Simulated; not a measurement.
# MnSe in P4/nmm, not its usual structure: exchange against strain, a fit and a prediction

How does one exchange coupling of MnSe in P4/nmm, not its usual structure follow strain? One row of the series is withheld as a test of the fit.

Main program and level: unnamed code; PBEsol with U = 4 eV on Mn d; plane-wave spin-polarised DFT, collinear, PAW, exchange couplings from one run's states; PAW set soft_1.

In doubt: couplings from runs with rigid moments are approximate, which bears on exchange couplings and what follows from them; warnings of the run leave room for a lower electronic state (in some of the runs), so energies may not be the lowest and differences between runs may mislead.

### Step 1. The starting structure

Symmetry: P4/nmm, No. 129, tetragonal system. Conventional cell: a = 3.613 Å, b = 3.613 Å, c = 6.246 Å, α = 90.00°, β = 90.00°, γ = 90.00°. Nearest to Mn lie 4 Se at 2.39 Å and 4 Mn at 2.55 Å. Se has 4 Mn at 2.39 Å nearest. Farther neighbours and most contacts between anions are not listed.

### Step 2. The reference run

The input, input.yaml:

```yaml
crystal:
  lattice:
    - [3.613289, 0.0, 0.0]
    - [0.0, 3.613289, 0.0]
    - [0.0, 0.0, 6.246356]
  atoms:
    - { symbol: Mn, position: [0.0, 0.0, 0.0], spin: 3.8 }
    - { symbol: Mn, position: [0.5, 0.5, 0.0], spin: -3.8 }
    - { symbol: Se, position: [0.5, 0.0, 0.750317] }
    - { symbol: Se, position: [0.0, 0.5, 0.249683] }
magnetization:
  spin_polarized: true
kpoints:
  mp_grid: { grid: [8, 8, 6] }
  band_path:
    path:
      - [0.0, 0.0, 0.0]
      - [0.0, 0.5, 0.0]
      - [0.5, 0.5, 0.0]
      - [0.0, 0.0, 0.0]
      - [0.0, 0.0, 0.5]
      - [0.0, 0.5, 0.5]
      - [0.5, 0.5, 0.5]
    npoints: 11
hamiltonian:
  xc: pbesol
  hubbard:
    sites: [{ species: Mn, l: d, u_eff: 4.0, starting_ns: occupation_matrices }]
  pseudopotentials: { kind: paw, paw: { folder: soft_1 }, xc_functional: pbe }
scf:
  occupations: { method: fermi_dirac, width: 0.05 }
  lower_state_search: "off"
output:
  write_bands: true
  eigenstates:
    nscf_kmesh: { grid: [8, 8, 6] }
    top_band: c62
    exchange_couplings: { magnetic: [{ species: Mn }], moments: rigid }
checkpoint:
  read: ground.run
```

Command:

```sh
$ dft run input.yaml --threads 4 --pin off --max-ram 8192MiB --backend cpu --events-out ev --progress --plain --runs-dir out
```

Numbers of over 12 decimals in the logs are rounded to 6 here.

Log:

```text
[...]
k-point 1 ↑: bands = [... 27 lower, 7.3442, 8.5779, 9.4183, 9.4183, 11.3681, 11.5576, 12.2206, 12.7132, ... 7 higher]
  k-point 2 ↑: bands = [... 27 lower, 7.3971, 7.9803, 9.3686, 9.3686, 11.5115, 11.6402, 12.2207, 13.2571, ... 7 higher]
  k-point 59 ↓: bands = [... 27 lower, 6.3593, 6.6880, 6.6880, 6.7542, 11.0072, 11.0072, 12.1518, 12.1832, ... 7 higher]
Occupation matrices written to <dir>
[key lines of the parts left out:]
SCF converged after 14 iterations
Magnetization: 0.0000 μB (31.0000 up, 31.0000 down)
Free energy (F): -18583.146650 eV
Fermi energy:    10.111895 eV
```

Run time: 86 s. Hardware: 4 threads of Arm Neoverse V1, shared host; peak memory 0.9 GiB; 5.6 min of CPU time.

The state is antiferromagnetic, the couplings are taken by the formula for rigid moments, and E = −Σ J_ij e_i·e_j over ordered pairs of unit vectors. The series follows the Mn–Mn pairs at 2.55 Å that are the strongest in this run. The other runs scale the cell and the atoms with it by 1 + ε, without relaxing, and converge the same order anew.

### Step 3. The series

| strain ε (%) | J (meV) | mean-field temperature (K) | largest moment (μB) | cheapest rotation on the mesh | gap |
| --- | --- | --- | --- | --- | --- |
| -4 | -98.7 | 1987 | 3.46 | not negative | open |
| -2 | ? | ? | ? | ? | ? |
| -1 | -86.43 | 1861 | 3.72 | not negative | open |
| 0 | -81.54 | 1789 | 3.79 | not negative | open |
| +1 | -76.6 | 1710 | 3.86 | not negative | open |
| +2 | -71.65 | 1625 | 3.93 | not negative | open |
| +4 | -62.13 | 1452 | 4.04 | not negative | open |

The cheapest rotation is the lowest energy of a small turn of the moments; a negative one marks a state that is not the lowest by its couplings. Wanted: J at strain ε = -2 %.

### Step 4. The fit

J is a net of several terms, and no law is assured; as a first guess try a power of the distance, |J| ∝ d^(−n), a straight line of ln|J| against ln(1 + ε): ln|J| = a + b ln(1 + ε), with n = −b.

| x = ln(1 + ε) | y = ln\|J\| | x − x̄ | y − ȳ | fit |
| --- | --- | --- | --- | --- |
| -0.04082 | 4.592 | -0.0438 | 0.227 | 4.618 |
| -0.01005 | 4.459 | -0.0131 | 0.0940 | 4.441 |
| 0 | 4.401 | -0.00302 | 0.0357 | 4.383 |
| 0.009950 | 4.339 | 0.00693 | -0.0268 | 4.325 |
| 0.01980 | 4.272 | 0.0168 | -0.0936 | 4.269 |
| 0.03922 | 4.129 | 0.0362 | -0.236 | 4.157 |

With x̄ = 0.003017 and ȳ = 4.365, least squares gives b = Σ(x − x̄)(y − ȳ)/Σ(x − x̄)² = -5.767 and a = ȳ − b x̄ = 4.383. At x = -0.02020 the line gives y = 4.499, so J = -90.0 meV.

### Step 5. Summary of results

```yaml
j_predicted_by_the_fit: -90.0 meV
j_of_the_withheld_run: -91.0 meV
mean_field_temperature_of_the_withheld_run: 1921 K
largest_moment_of_the_withheld_run: 3.64 μB
its_cheapest_rotation_and_gap: not negative, open
```

**Reading.** The fit predicts -90.0 meV, and the withheld run gave -91.0 meV: a miss of 1.1 %. The line holds the rows used within 3 % of J. The mean exponent is n = 5.8; between neighbouring rows it runs from 4.3 to 7.3. At constrained moments the reference run gives -75.9 meV for these pairs.

To bear in mind: Computed site moments are counted inside spheres whose size follows the cell. Couplings at rigid moments can miss size and sign. Atoms were strained with the cell and not relaxed. Temperatures are mean-field values for classical spins, which lie above the model's own transition. Against total energies, these couplings put the other orders at 1.6 meV («antiferro q=(0,0,1/2) +−−+», self-consistent 1.4), 117 meV («antiferro q=(1/2,1/2,1/2) +−+−», self-consistent 204), 237 meV («antiferro q=(0,1/2,0) +−+−», self-consistent 275) and 655 meV («ferro ++», self-consistent 725) a magnetic atom above «antiferro +−» (free energies at a smearing of 0.05 eV; pairs out to 11.4 Å, the last 1 Å of which moves the sums by up to 0.31 meV; q in fractions of the reciprocal vectors of the smallest cell). The cell is a computed entry of a database, at its computed volume; whether it is the phase that this substance takes at low temperature was not checked, so the results belong to this structure alone. Left out of this account: 1 Monte Carlo run that failed a check (kept pairs that miss the full mean field or do not join the spins in all directions, a cold end out of equilibrium, or a doubtful anisotropy). The program's own search for lower states was off in the run that this rests on.

[Logs and program files are shortened in this print: banners, set-up blocks, solver, clock and traceback lines can be left out without a mark of their own.]

[Logs are printed without paths, hosts, clocks, repeated set-up lines and the standing remarks that a program may print on its own settings, such as how far it seeks lower states.]

[Hosts, paths, dates, database ids (printed as entryN), source tags and the programs' standing remarks are cut or masked in the printed files.]

[Where a cell is said to come from a database of computed structures, the database is the Materials Project.]
